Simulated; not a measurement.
## Structural relaxation of a frame of liquid Al2O3 from 2400 K (210 atoms)

The cell holds 210 atoms: 84 Al and 126 O. Cell: a = 13.450 Å, b = 13.450 Å, c = 13.450 Å, α = 90.0°, β = 90.0°, γ = 90.0°. 210 atoms (84 Al, 126 O) placed at random at 2.92 g/cm^3, melted at 4500 K for 20 ps at fixed volume with the Morse and Coulomb pair potential with partial charges (Pedone, Malavasi, Menziani, Cormack and Segre, J. Phys. Chem. B 110, 11780 (2006)). Snapshot at the end of a hold of 20 ps at 2400 K and fixed volume. The density is a measured one.

* method: Kohn-Sham DFT, PBE, PAW (set soft_2), plane waves
* program: unnamed code
* settings of one run: cutoff 420 eV, 1×1×1 k-mesh, Fermi-Dirac occupations, smearing width 0.207 eV, threads 4, outputs asked (dos, eigenvalues, forces, populations, stress), repeats 1×1×1
* cost: 2 runs, 60 min in all on 4 threads of Arm Neoverse V1, shared host (the runs of this entry)
* notes: One k-point samples the zone, so gaps and level spacings can miss the band edges. The pressure of 6.3 GPa is that of one thermal frame at a volume set beforehand, without the kinetic term. Only the Γ point is sampled, in a cell whose shortest periodic width is 13 Å.
* energy change in the relaxation: -454.2 meV/atom
* r.m.s. displacement: 0.678 Å
* largest displacement: 1.856 Å
* wall time of the 2 DFT runs: 60 min

Relaxation lowers the energy by 454 meV/atom and moves atoms by 0.68 Å r.m.s. Displacements are taken in the final cell, so they leave out its strain. By the final cutoffs 18 of 340 bonded pairs parted and 54 joined. The relaxation stopped at its limit, so this isn't yet a minimum. The cell shrank by 1.0 % in volume.

[Hosts, paths, dates, database ids (printed as entryN), source tags and the programs' standing remarks are cut or masked in the printed files.]
